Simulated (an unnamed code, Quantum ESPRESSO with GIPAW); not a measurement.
# NMR parameters of a model of silicate glass, Si7BaMgO16

Which local units give which NMR lines? A small periodic model is made and every site computed. The system is a silicate glass of 25 atoms, Si7BaMgO16. Measured values for like units in real glasses exist for 29Si in Q3 and 29Si in Q4; they stand at the end.

Report form: the programs' logs are mostly left out.

### Step 1. Field gradients

Quadrupolar couplings follow from the ground-state density, with its shape near the nuclei restored by PAW, so they come from a single point.

This step: DFT, PBE, plane waves, PAW, scalar-relativistic, field gradients; PAW set soft_1, on the relaxed atoms.

Contents of input.yaml:

```yaml
crystal:
  lattice:
    - [7.55155606, -0.01227435, 0.92353606]
    - [-0.01227435, 7.22132234, -0.16452531]
    - [0.92353606, -0.16452531, 7.21825565]
  atoms:
    - { symbol: Si, position: [0.79765778, 0.93260004, 0.90622171] }
    - { symbol: Si, position: [0.25783494, 0.28773918, 0.20436902] }
    - { symbol: Si, position: [0.78079345, 0.66241875, 0.21486677] }
    - { symbol: Si, position: [0.16534784, 0.81419243, 0.65191432] }
    - { symbol: Si, position: [0.39657445, -0.00368257, 0.89933168] }
    - { symbol: Si, position: [0.83392996, 0.22614323, 0.24352971] }
    - { symbol: Si, position: [0.19528875, 0.72301646, 0.22580746] }
    - { symbol: Ba, position: [0.47872085, 0.44435174, 0.58492356] }
[... 13 atom lines left out ...]
    - { symbol: O, position: [0.8273122, 0.09881422, 0.05185039] }
    - { symbol: O, position: [0.69743871, 0.15383966, 0.42974329] }
    - { symbol: O, position: [0.98013256, 0.72551679, 0.24533225] }
    - { symbol: O, position: [0.76680605, 0.73416739, 1.00756422] }
  symmetry: { detect: false }
kpoints:
  mp_grid: { grid: [2, 2, 2] }
scf:
  occupations: { method: fixed }
hamiltonian:
  xc: pbe
  pseudopotentials: { kind: paw, frozen_core: stored, paw: { folder: soft_1 } }
output:
  forces: true
  stress: true
  efg: { quadrupole_moments_barn: { Ba: 0.236, Mg: 0.1994, O: -0.02558 } }
  write_density: true
  write_potential: true
  elf: true
  volumetric_format: npy
```

Command:

```sh
> dft run input.yaml --threads 4 --pin off --max-ram 14336MiB --backend cpu --events-out ev --progress --plain --runs-dir out
```

Elapsed: 11 s, on 4 threads of Arm Neoverse V1, shared host; peak memory 1.1 GiB; 40 s of CPU time.

The largest coupling is 116.0 MHz, on Ba8 (Ba[6]).

ELF in the ac plane at fractional y = 0.973, with atoms of Si and Mg and O within 0.2 Å of it. It is the smooth field of the valence electrons, not physical close to the nuclei.

Values, 11 rows by 16 columns, each cell a mean:
```
0.05 0.01 0.02 0.11 0.26 0.27 0.21 0.29 0.67 0.71 0.68 0.42 0.21 0.32 0.32 0.16
0.41 0.14 0.07 0.29 0.52 0.53 0.33 0.33 0.79 0.58 0.59 0.79 0.32 0.23 0.54 0.56
0.79 0.49 0.16 0.60 0.75 0.69 0.76 0.32 0.43 0.75 0.79 0.74 0.27 0.38 0.79 0.79
0.82 0.61 0.18 0.50 0.75 0.59 0.79 0.55 0.10 0.23 0.42 0.32 0.06 0.19 0.71 0.83
0.45 0.22 0.09 0.13 0.31 0.55 0.58 0.31 0.06 0.02 0.02 0.02 0.01 0.03 0.26 0.50
0.02 0.05 0.25 0.38 0.23 0.07 0.10 0.26 0.23 0.06 0.07 0.13 0.10 0.02 0.01 0.02
0.00 0.05 0.30 0.50 0.41 0.14 0.10 0.27 0.24 0.19 0.06 0.14 0.13 0.05 0.01 0.00
0.00 0.01 0.05 0.12 0.11 0.05 0.03 0.08 0.15 0.06 0.04 0.06 0.05 0.03 0.01 0.01
0.01 0.01 0.02 0.07 0.09 0.06 0.03 0.02 0.01 0.01 0.02 0.04 0.07 0.08 0.03 0.01
0.01 0.01 0.07 0.31 0.49 0.45 0.25 0.06 0.02 0.02 0.06 0.19 0.39 0.46 0.31 0.09
0.03 0.01 0.07 0.32 0.57 0.63 0.44 0.16 0.16 0.20 0.16 0.25 0.54 0.68 0.57 0.27
```
Columns run along a (7.6 Å), rows up along c (7.3 Å). Atoms in or near the plane, at fractional coordinates: Si at (0.40, 0.90), Mg at (0.49, 0.42), O at (0.33, 0.70), O at (0.62, 0.83).

Valence density in the ac plane at fractional y = 0.973, with atoms of Si and Mg and O within 0.2 Å of it. It is the smooth field of the valence electrons, not physical close to the nuclei.

Ten steps, logarithmic in the rise over the least value, from '_' (0 e/Å³) to '@' (22 e/Å³), each cell a mean:
```
__________..::::....::::::::::....::::..__
__________..........::==++++--::..........
..________..::::....--++####++--....::::::
::..____..::----::::::==**##++--::..----==
==::....::==****==::..::==++==::....--++++
++--....::++####++::....::::::..__..::==**
==--....::==**##++--..______________..--==
::....__..::--==--::__________________..::
__________....::....______________________
________________..--==::__________________
________......__::##%%##::________________
________......__::##@@%%==________________
__________....____==####--________________
____________________..::__________________
__________________________________________
__________________________________________
____________..____________________________
__________......______________........____
__________..::::..____________..::::::..__
__________..::::::....______....::::::..__
```
Columns run along a (7.6 Å), rows up along c (7.3 Å). Atoms in or near the plane, at fractional coordinates: Si at (0.40, 0.90), Mg at (0.49, 0.42), O at (0.33, 0.70), O at (0.62, 0.83).

### Step 2. The SCF step for GIPAW

gipaw.x reads the ground state of pw.x, so the SCF is repeated there with files that carry the core reconstruction and a tight threshold.

A patched development version of Quantum ESPRESSO. The PAW files were made with ld1.x from the pslibrary 1.0.0 recipes, with GIPAW reconstruction switched on.

Contents of scf.in:

```
&control
  calculation = 'scf'
  prefix = 'x'
  outdir = './tmp/'
  pseudo_dir = './'
/
&system
  ibrav = 0
  nat = 25
  ntyp = 4
  ecutwfc = 60
  ecutrho = 390
  nbnd = 72
  nosym = .true.
/
&electrons
  conv_thr = 1.0d-09
  mixing_beta = 0.7
  electron_maxstep = 100
/
ATOMIC_SPECIES
  Si 28.085 Si.pbe-n-kjpaw_psl.1.0.0-gipaw.UPF
  Ba 137.327 Ba.pbe-spn-kjpaw_psl.1.0.0-gipaw.UPF
  Mg 24.305 Mg.pbe-spnl-kjpaw_psl.1.0.0-gipaw.UPF
  O 15.999 O.pbe-n-kjpaw_psl.1.0.0-gipaw.UPF
CELL_PARAMETERS angstrom
  7.55155606 -0.01227435 0.92353606
  -0.01227435 7.22132234 -0.16452531
  0.92353606 -0.16452531 7.21825565
ATOMIC_POSITIONS crystal
  Si 0.79765778 0.93260004 0.90622171
  Si 0.25783494 0.28773918 0.20436902
  Si 0.78079345 0.66241875 0.21486677
  Si 0.16534784 0.81419243 0.65191432
  Si 0.39657445 -0.00368257 0.89933168
  Si 0.83392996 0.22614323 0.24352971
  Si 0.19528875 0.72301646 0.22580746
  Ba 0.47872085 0.44435174 0.58492356
[... 13 atom lines left out ...]
  O 0.82731220 0.09881422 0.05185039
  O 0.69743871 0.15383966 0.42974329
  O 0.98013256 0.72551679 0.24533225
  O 0.76680605 0.73416739 1.00756422
K_POINTS automatic
  2 2 2 1 1 1
```

Command:

```sh
> mpirun -np 4 pw.x -nk 2 -in scf.in > scf.out
```

### Step 3. GIPAW: job nmr

A weak, long-wave magnetic field induces currents, and the field that they make at each nucleus is its shielding.

Contents of nmr.in:

```
&inputgipaw
  job = 'nmr'
  prefix = 'x'
  tmp_dir = './tmp/'
  restart_mode = 'from_scratch'
  verbosity = 'low'
  q_gipaw = 0.01
  spline_ps = .true.
  conv_threshold = 1.0d-12
  use_nmr_macroscopic_shape = .false.
  pawproj(1) = .true.
  pawproj(2) = .true.
  pawproj(3) = .true.
  pawproj(4) = .true.
/
```

Command:

```sh
> mpirun -np 4 gipaw.x -in nmr.in > nmr.out
```

This build of gipaw.x prints that it isn't audited and that its numbers are no references by themselves.

The f-sum rule, a check on cutoff and mesh, is missed by at most 0.027 electrons on its diagonal, or 0.001 an atom.

### Step 4. NMR parameters atom by atom

A spectrum shows classes of sites and no single atoms, so each atom is labelled by its neighbours.

Reference lines, from the same functional and files: 29Si: δ = (307.6 − σ) / 1.246, zero at TMS, fitted to 11 measured sites in Al2Si2O5(OH)4, Al2SiO5, BaSiO3, Li2Si2O5, LiAlSi2O6, Mg3Si4O10(OH)2, Na2Si2O5, SiO2 and SrLi2SiO4 and others, with a scatter of 1.4 ppm (standard error over the points kept). Those crystals were relaxed in atoms and cell by the unnamed code on the PAW set used for this model (soft_1). The σ that goes into the line is σ_iso plus the shape term of a spherical sample, 7.2 ppm here. No line is used for 25Mg: fewer than four measured compounds were at hand. The silicon line rests on four-coordinate oxides alone. Of the shifts, some of 29Si (fitted from -108.5 to -68 ppm) lie beyond the fitted range, where the error can exceed the scatter.

The shieldings hold no macroscopic shape term. Neighbours count within bond cut-offs, each next neighbour once, also across a shared edge; Qn counts bridges to any network cation, and angles are those at anions between two network cations; modifiers count anions within a fixed reach (Li 2.6, Na and Ca 3.0, Sr 3.2, Ba 3.4, K 3.45 Å to O), and bonds to H stay out of an anion's mean; (×n) marks like atoms. Qn is a tetrahedron with n bridging anions; a number in brackets is a coordination number. C_Q is for 17O, 25Mg and 137Ba.

```
atom       surroundings          further  mean bond (Å)  bridge angle (°)  σ_iso (ppm)  span (ppm)  δ_iso (ppm)  C_Q (MHz)   η_Q
 Si1                 Q4        next 4 Si          1.627               146        434.7        21.6       -107.8          -     -
 Si2                 Q3        next 3 Si          1.639               146        427.4        93.1       -102.0          -     -
 Si3                 Q3        next 3 Si          1.632               150        425.2        77.2       -100.2          -     -
 Si4                 Q3        next 3 Si          1.649               136        415.7       148.8        -92.6          -     -
 Si5                 Q4        next 4 Si          1.633               143        427.6        27.8       -102.1          -     -
 Si6                 Q3        next 3 Si          1.631               159        433.2        97.5       -106.6          -     -
 Si7                 Q4        next 4 Si          1.628               154        441.9        28.1       -113.6          -     -
 Ba8              Ba[6]                -          2.834                 -         5232         488            -     -116.0  0.36
 Mg9              Mg[5]                -          2.081                 -        551.3        45.2            -      16.74  0.52
 O10  non-bridging Si-O        near 1 Ba          1.568                 -         96.4       181.9            -      -2.87  0.20
 O11   bridging Si-O-Si        near 1 Mg          1.662               137        188.6        69.0            -      -5.57  0.66
 O12   bridging Si-O-Si                -          1.625               170        208.5        84.2            -      -6.76  0.06
 O13   bridging Si-O-Si                -          1.627               158        208.7        93.7            -      -6.46  0.03
 O14   bridging Si-O-Si        near 1 Mg          1.690               130        193.2        66.4            -      -4.99  0.83
 O15   bridging Si-O-Si        near 1 Ba          1.658               129        193.3        75.7            -      -5.33  0.64
 O16   bridging Si-O-Si                -          1.628               139        207.8        77.8            -      -5.98  0.24
 O17   bridging Si-O-Si                -          1.630               144        202.7        75.6            -      -6.13  0.21
 O18   bridging Si-O-Si                -          1.638               151        210.4        85.3            -      -6.34  0.05
 O19  non-bridging Si-O  near 1 Ba, 1 Mg          1.597                 -        161.7        97.1            -      -3.72  0.58
 O20  non-bridging Si-O  near 1 Ba, 1 Mg          1.606                 -        162.0        66.9            -      -3.28  0.66
 O21   bridging Si-O-Si        near 1 Ba          1.641               155        200.0        64.9            -      -6.05  0.06
 O22   bridging Si-O-Si                -          1.632               164        205.0        95.7            -      -6.52  0.05
 O23  non-bridging Si-O  near 1 Ba, 1 Mg          1.598                 -        161.7        58.1            -      -3.67  0.53
 O24   bridging Si-O-Si                -          1.626               160        208.5        92.5            -      -6.50  0.02
 O25   bridging Si-O-Si                -          1.638               134        196.9        77.2            -      -5.58  0.40
```

Gathered by surroundings (P_Q = |C_Q| (1 + η²/3)^½):

```
nucleus       surroundings  atoms  scale  mean (ppm)       range (ppm)  mean P_Q (MHz)
   29Si                 Q3      4  δ_iso      -100.3   -106.6 to -92.6               -
   29Si                 Q4      3  δ_iso      -107.8  -113.6 to -102.1               -
    17O  non-bridging Si-O      4  σ_iso       145.5     96.4 to 162.0            3.54
    17O   bridging Si-O-Si     12  σ_iso       202.0    188.6 to 210.4            6.15
   25Mg              Mg[5]      1  σ_iso       551.3                 -           17.48
  137Ba              Ba[6]      1  σ_iso        5232                 -          118.55
```

Simulated spectrum: 29Si MAS at 15 kHz, 16.4 T (138.8 MHz), lines broadened by 6 ppm; rigid lattice, with dipolar and J couplings left out.

δ (ppm), intensity and a bar:
```
     48.7       0.00 
     40.2       0.00 
     31.7       0.00 
     23.2       0.00 
     14.7       0.01 
      6.2       0.01 
     -2.3       0.00 
    -10.8       0.00 
    -19.3       0.00 
    -27.7       0.00 
    -36.2       0.00 
    -44.7       0.00 
    -53.2       0.00 
    -61.7       0.00 
    -70.2       0.00 
    -78.7       0.01 
    -87.2       0.06 ##
    -92.9       0.33 ##########
    -95.7       0.28 ########
   -102.1       1.00 ##############################
   -104.2       0.87 ##########################
   -112.7       0.41 ############
   -121.2       0.03 #
   -129.7       0.01 
   -138.2       0.00 
   -146.7       0.00 
   -155.2       0.00 
   -163.6       0.00 
   -172.1       0.00 
   -180.6       0.00 
   -189.1       0.00 
   -197.6       0.00 
   -206.1       0.00 
   -214.6       0.00 
   -223.1       0.00 
   -231.6       0.00 
   -240.1       0.00 
   -247.9       0.00
```

Well-separated maxima, weaker and overlapping ones left out (ppm: height): -92.9: 0.33, -102.1: 1.00. Spinning sidebands lie 108 ppm apart.

### Step 5. Beside measured glasses

The compositions differ from the model's, so these are comparisons of like units and no test of the model as a whole.

```
nucleus  unit  quantity  model, mean  atoms    measured                            in                                                                                                                       source
   29Si    Q3     δ_iso   -100.3 ppm      4   -92.3 ppm  70 SiO2–8 MgO–10 CaO–12 Na2O  “Vibrational disorder and densification-induced homogenization of local elasticity in silicate glasses” (2021; pmc:8712522)
   29Si    Q4     δ_iso   -107.8 ppm      3  -102.9 ppm  70 SiO2–8 MgO–10 CaO–12 Na2O  “Vibrational disorder and densification-induced homogenization of local elasticity in silicate glasses” (2021; pmc:8712522)
```

### Step 6. Outcome

```
non-bridging anions per network cation : 0.57
29Si in Q3                             : 4 atoms, mean δ_iso -100.3 ppm
29Si in Q4                             : 3 atoms, mean δ_iso -107.8 ppm
17O, non-bridging Si-O                 : 4 atoms, mean σ_iso 145.5 ppm, mean P_Q 3.54 MHz
17O, bridging Si-O-Si                  : 12 atoms, mean σ_iso 202.0 ppm, mean P_Q 6.15 MHz
25Mg, Mg with 5 neighbours             : 1 atom, mean σ_iso 551.3 ppm, mean P_Q 17.48 MHz
137Ba, Ba with 6 neighbours            : 1 atom, mean σ_iso 5232 ppm, mean P_Q 118.55 MHz
```

**Reading.** The 25 atoms fall into 6 classes of surroundings; 29Si covers δ_iso -113.6 to -92.6 ppm over Q3 and Q4. The mean 29Si shift falls with the number of bridging anions, by 8 ppm per bridge from Q3 to Q4, the order on which Qn assignments rest. Non-bridging oxygens have smaller couplings than bridging ones (mean P_Q 3.5 against 6.1 MHz), as their bonds to the modifiers are more ionic. Over the 12 sites of class bridging Si-O-Si, σ_iso falls with the mean bond length, by 3.1 ppm for each 0.01 Å (correlation -0.80). Of the shifts compared, 29Si in Q3 lies farthest from the measured value, by 8.0 ppm, and 29Si in Q4 nearest, by 4.9 ppm. The shares of structural units belong to this one small cell, cooled at 50 K/ps, and are not those of a real glass; strain and the lack of motion tend to raise C_Q of tetrahedral and modifier sites. In tests on four oxide crystals this set-up gave field gradients 4 to 9 % above those of a second PAW code at oxygen, and 6 % below at Al in corundum. Spin-orbit coupling is missing, which matters for the heavy atoms and their light neighbours. Semilocal functionals place the empty d states of Ba too low, which deshields neighbouring O and F too much. The k mesh (2×2×2, shifted) is coarse and was not converged for this cell.

[Logs are printed without paths, hosts, clocks, repeated set-up lines and the standing remarks that a program may print on its own settings, such as how far it seeks lower states.]

[Hosts, paths, dates, database ids (printed as entryN), source tags and the programs' standing remarks are cut or masked in the printed files.]

[Where a shifted k mesh is named, it is that of the shielding runs; field gradients and relaxations by the unnamed code can have run on the unshifted mesh.]

[This study's Quantum ESPRESSO runs used a patched development version (8.0dev).]
